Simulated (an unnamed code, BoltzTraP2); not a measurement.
# Carriers in GaAs, part 3 of 3

How do electrons and holes move in GaAs? Find the band edges, their curvature and the transport coefficients against doping.

unnamed code; DFT LDA, scalar-relativistic, plane waves, PAW.

So far, gap on the ground-state mesh (eV): step 2 (a first look on a coarse mesh) 0.239; step 3 (relaxing the structure) 0.497; step 4 (tight relaxation) 0.495; step 8 (effective masses) 0.495.

## (10) BoltzTraP2

A public code on the same bands checks the own sums.

This step: DFT LDA, scalar-relativistic, plane waves, PAW; rigid bands, constant relaxation time (BoltzTraP2 26.3.1).

Run with:

```
$ btp2 -vv -n 2 interpolate -m 5 -e -0.1 -E 0.1 boltztrap.boltztrap
$ btp2 -vv -n 2 integrate interpolation.bt2 250:800:250
```

Numbers of over 12 decimals in the logs are rounded to 6 here.

Log:

```text
[... loader messages cut ...]
INFO    │ successfully loaded a VASP calculation
INFO    │ Fermi energy: 0.316062
INFO    │ Number of independent second-order linear response tensors: 2
INFO    │ Nvalence (before BANDANA) = 56.0
INFO    │ BANDANA output
INFO    │ 23 0.051121 0.259821 True
INFO    │ 24 0.131575 0.279497 True
INFO    │ 25 0.157908 0.299572 True
INFO    │ 26 0.188355 0.306955 True
INFO    │ 27 0.195059 0.306955 True
INFO    │ 28 0.325163 0.414661 True
INFO    │ 29 0.330505 0.483291 True
INFO    │ 30 0.410507 0.483291 True
INFO    │ 31 0.410507 0.539595 True
INFO    │ Nvalence (after BANDANA chops off low and high lying bands) = 10.0
INFO    │ there are 222 irreducible k points in the input
INFO    │ 1110 irreducible k points have been requested
INFO    │ 24 unique rotations
INFO    │ 26640 total k points in the sphere
INFO    │ 1354 irreducible k points have been generated
INFO    │ the interpolation took 0.315 s
INFO    │ about to save the results to <dir>
INFO    │ saving the results took 0.107 s
INFO    │ successfully loaded a BT2 calculation
INFO    │ Fermi energy: 0.316062
INFO    │ sucessfully loaded interpolation.bt2
INFO    │ rebuilding the bands took 0.619 s
INFO    │ computing the DOS took 0.417 s
INFO    │ smoothing the DOS took 0.000931 s
INFO    │ Temperatures: [250. 500. 750.]
INFO    │ Fermi level from DFT: 0.316062
INFO    │ Refined Fermi level: 0.316107
INFO    │ Intrinsic chemical potential for each T: [0.3161072 0.3161072 0.3199807]
INFO    │ Chemical potentials: [0.07350195 0.07389772 0.07429349 ... 0.51517805 0.51557382 0.51596959]
INFO    │ computing the FD moments took 0.663 s
INFO    │ trace output file: interpolation.trace
INFO    │ conductivity/seebeck output file: interpolation.condtens
INFO    │ Hall coefficient output file: interpolation.halltens
INFO    │ JSON output file: interpolation.btj
```

The job ended after 6.9 s (2 threads of Intel Xeon Platinum 8259CL at 2.50GHz (Skylake/Cascade Lake), shared host; peak memory 0.65 GiB).

Resolved: 1.6 or more steps of the interpolation mesh to the thermal or Fermi wavevector, and some 400 points in the thermal shell; interpolated between the rows of .condtens and .halltens to the stated doping; y agrees with x. Transport, by row:

```
T (K)  doping (cm^-3, + holes)  mu - E_VBM (eV)  S x (uV/K)  S z (uV/K)  sigma/tau x (1/(Ω m s))  sigma/tau z (1/(Ω m s))  kappa_e/tau x (W/(m K s))  kappa_e/tau z (W/(m K s))  R_H xyz, B along z (cm³/C)  resolved by the mesh
  250                 -1.00e21            1.132       -37.3       -22.3                  9.96e19                  1.35e20                    7.06e14                    7.76e14                    -0.00634                    no
  250                 -3.00e20           0.9862       -39.8       -50.8                  4.88e19                  4.93e19                    2.61e14                    2.56e14                     -0.0225                    no
  250                 -1.00e20           0.9005       -52.7      -154.9                  1.90e19                  1.02e19                    1.60e14                    7.03e13                     -0.0782                    no
  250                 -3.00e19           0.7686       -62.7       -56.4                  1.11e19                  3.48e18                    5.16e13                    1.28e13                      -0.174                    no
  250                 -1.00e19           0.6662       -58.4       -53.8                  2.22e18                  1.05e18                    2.54e13                    7.90e12                      -0.997                    no
  250                 -1.00e18           0.5365      -225.1       -92.1                  4.87e17                  1.97e17                    8.63e11                    1.18e12                       -5.66                    no
  250                  1.00e18            0.061       473.7         439                  5.21e16                  3.56e16                    2.03e11                    1.69e11                        12.8                    no
  250                  1.00e19           0.0071       273.3       247.9                  5.46e17                  3.45e17                    2.12e12                    1.71e12                        1.29                    no
  250                  3.00e19          -0.0262       173.4       167.3                  1.76e18                  9.96e17                    7.11e12                    5.22e12                       0.429                    no
  250                  1.00e20          -0.0831          85        95.7                  5.37e18                  3.26e18                    3.27e13                    1.83e13                       0.118                    no
  250                  3.00e20           -0.178        42.9          54                  1.54e19                  1.00e19                    9.03e13                    5.79e13                        0.03                    no
  250                  1.00e21          -0.3613        29.5        43.7                  4.37e19                  3.87e19                    2.57e14                    2.21e14                     0.00807                   yes
  500                 -1.00e21             1.12       -68.9       -51.7                  1.06e20                  1.26e20                    1.40e15                    1.32e15                    -0.00623                    no
  500                 -3.00e20           0.9708       -87.9      -119.4                  4.42e19                  4.42e19                    5.42e14                    4.41e14                     -0.0241                    no
  500                 -1.00e20           0.8671       -87.3      -195.8                  2.01e19                  1.13e19                    3.19e14                    1.71e14                     -0.0732                    no
  500                 -3.00e19           0.7463      -111.8      -147.4                  8.98e18                  3.01e18                    1.01e14                    6.62e13                      -0.208                    no
  500                 -1.00e19           0.6442      -135.4      -143.6                  3.04e18                  1.10e18                    5.04e13                    2.04e13                      -0.715                    no
  500                 -1.00e18           0.4935      -268.8      -245.7                  4.15e17                  1.46e17                    3.90e12                    2.13e12                       -6.19                    no
  500                  1.00e18           0.1655       534.5       539.3                  5.48e16                  3.35e16                    7.30e11                    4.48e11                        11.5                   yes
  500                  1.00e19           0.0633         343       347.7                  5.46e17                  3.33e17                    4.86e12                    3.52e12                        1.18                   yes
  500                  3.00e19           0.0093       250.1       258.3                  1.64e18                  9.92e17                    1.51e13                    1.07e13                       0.386                   yes
  500                  1.00e20           -0.065       157.6       170.1                  5.32e18                  3.29e18                    5.35e13                    3.71e13                       0.108                    no
  500                  3.00e20          -0.1677        91.9       108.6                  1.49e19                  1.00e19                    1.64e14                    1.21e14                      0.0303                   yes
  500                  1.00e21          -0.3557        55.5          66                  4.32e19                  3.78e19                    5.11e14                    4.21e14                     0.00825                   yes
  750                 -1.00e21            1.103       -99.8       -80.4                  1.07e20                  1.15e20                    2.04e15                    1.70e15                    -0.00614                   yes
  750                 -3.00e20           0.9436      -126.4      -158.5                  4.17e19                  4.03e19                    8.59e14                    5.68e14                     -0.0245                    no
  750                 -1.00e20           0.8257      -138.7      -229.8                  1.88e19                  1.20e19                    4.37e14                    2.48e14                      -0.075                    no
  750                 -3.00e19           0.7027        -172      -256.9                  7.40e18                  3.31e18                    1.65e14                    1.12e14                      -0.237                    no
  750                 -1.00e19           0.5995      -209.9      -275.9                  2.85e18                  1.13e18                    6.97e13                    4.42e13                      -0.712                    no
  750                 -1.00e18           0.4304      -336.7      -360.6                  3.76e17                  1.44e17                    1.37e13                    9.33e12                       -5.95                    no
  750                  1.00e18           0.2813       127.4       260.4                  9.82e16                  5.28e16                    2.43e13                    1.24e13                       -6.11                   yes
  750                  1.00e19           0.1373       387.3       407.4                  5.26e17                  3.37e17                    1.16e13                    7.45e12                        1.02                   yes
  750                  3.00e19           0.0612         303       321.1                  1.56e18                  1.00e18                    2.36e13                    1.76e13                       0.353                   yes
  750                  1.00e20           -0.034       207.6       227.5                  5.08e18                  3.36e18                    7.63e13                    5.83e13                       0.101                   yes
  750                  3.00e20          -0.1496       133.3       155.1                  1.44e19                  1.03e19                    2.33e14                    1.82e14                      0.0303                   yes
  750                  1.00e21          -0.3463        79.8        92.2                  4.30e19                  3.74e19                    7.42e14                    6.22e14                     0.00833                   yes
```

## (11) A request that does not fit

In this try the input is made faulty on purpose, to show what that does.

An input tried on the way.

This step: DFT LDA, scalar-relativistic, plane waves, PAW (unnamed code).

Contents of input.yaml:

```yaml
crystal:
  lattice:
    - [3.9478414294, 0.0, 0.0]
    - [-1.9739207147, 3.418930968, 0.0]
    - [0.0, 0.0, 6.5118808984]
  atoms:
    - { symbol: Ga, position: [0.3333333333, 0.6666666667, 1.0000728655] }
    - { symbol: Ga, position: [0.6666666667, 0.3333333333, 0.5000728655] }
    - { symbol: As, position: [0.3333333333, 0.6666666667, 0.3739271345] }
    - { symbol: As, position: [0.6666666667, 0.3333333333, 0.8739271345] }
kpoints:
  mp_grid: { grid: [12, 12, 6] }
hamiltonian:
  xc: lda
scf:
  occupations: { method: fixed }
output:
  forces: true
  stress: true
  eigenvalues: true
phonons:
  electrical_resistivity: { temperatures: [300] }
  qmesh: [2, 2, 2]
```

Run with:

```
$ dft run input.yaml --threads 2 --pin off --max-ram 5120MiB --backend cpu --events-out ev --progress --plain --runs-dir out
```

Log:

```text
Error: phonons.electrical_resistivity with scf.occupations: <method: fixed | width below 1e-15 eV> — under fixed occupations no state is partly filled, and the resistivity is of the states about the Fermi level of a metal; use a smeared scf.occupations method, or remove phonons.electrical_resistivity
```

The job ended after 0.03 s (2 threads; peak memory 0.043 GiB).

The program refused the input before any cycle.

The program's message: “Error: phonons.electrical_resistivity with scf.occupations: <method: fixed | width below 1e-15 eV> — under fixed occupations no state is partly filled, and the resistivity is of the states about the F …”

The fault put into the input: a metal's resistivity asked of a crystal with a gap.

## (12) Summary of results

```yaml
gap: 0.495 eV, direct
valence_band_maximum: Γ
conduction_band_minimum: Γ
electron_masses_m: 0.0323, 0.0323, 0.0324
hole_masses_along_100_from_the_top_branch_down_m: 0.826, 0.0311
hole_masses_along_001_from_the_top_branch_down_m: 0.792, 0.792
seebeck_coefficient_at_300_k_p_type_1e19_cm_minus3_x_y_z: 280, 280, 278 µV/K
```

**Reading.** GaAs has a direct gap of 0.50 eV at this level, from Γ to Γ, with conductivity masses of 0.032 mₑ (from the curvature) for electrons and 0.57 mₑ (thermal average) for holes. The conduction valley is nearly isotropic. It turns non-parabolic quickly (1.8 per eV), so the mass rises with filling. The valence top is 2-fold degenerate, so holes have several branches whose masses depend on direction. At 1e20 cm⁻³ and 300 K the power factor over τ is larger for electrons, by a factor of 1.9; equal relaxation times are assumed, which favours heavy bands. At low doping and high temperature, carriers excited across this gap cut the Seebeck coefficient and raise the Lorenz number. In a two-band k·p picture mₑ/m* = 1 + E_P/E_g, which gives a Kane energy of 15 eV: the mass scales with the gap, so a level that opens the gap makes the electrons heavier. Between 1e17 and 1e18 cm⁻³ the Seebeck coefficient of holes falls by 198 µV/K, the (k/e) ln 10 = 198 µV/K a decade of a non-degenerate gas. The Lorenz number goes from 1.82 there (1.86 for one parabolic band at constant τ) to 2.42 at 1e21 cm⁻³, near the degenerate limit of 2.44, in 1e-8 V²/K². Semilocal functionals usually give gaps that are too small, and light masses that are too light along with them. Spin–orbit coupling is left out, which can shift and split bands of the heavier elements.

[Launcher and loader lines and one remark on files are left out of these logs.]

[Logs are printed without paths, hosts, clocks, repeated set-up lines and the standing remarks that a program may print on its own settings, such as how far it seeks lower states.]

[Hosts, paths, dates, database ids (printed as entryN), source tags and the programs' standing remarks are cut or masked in the printed files.]
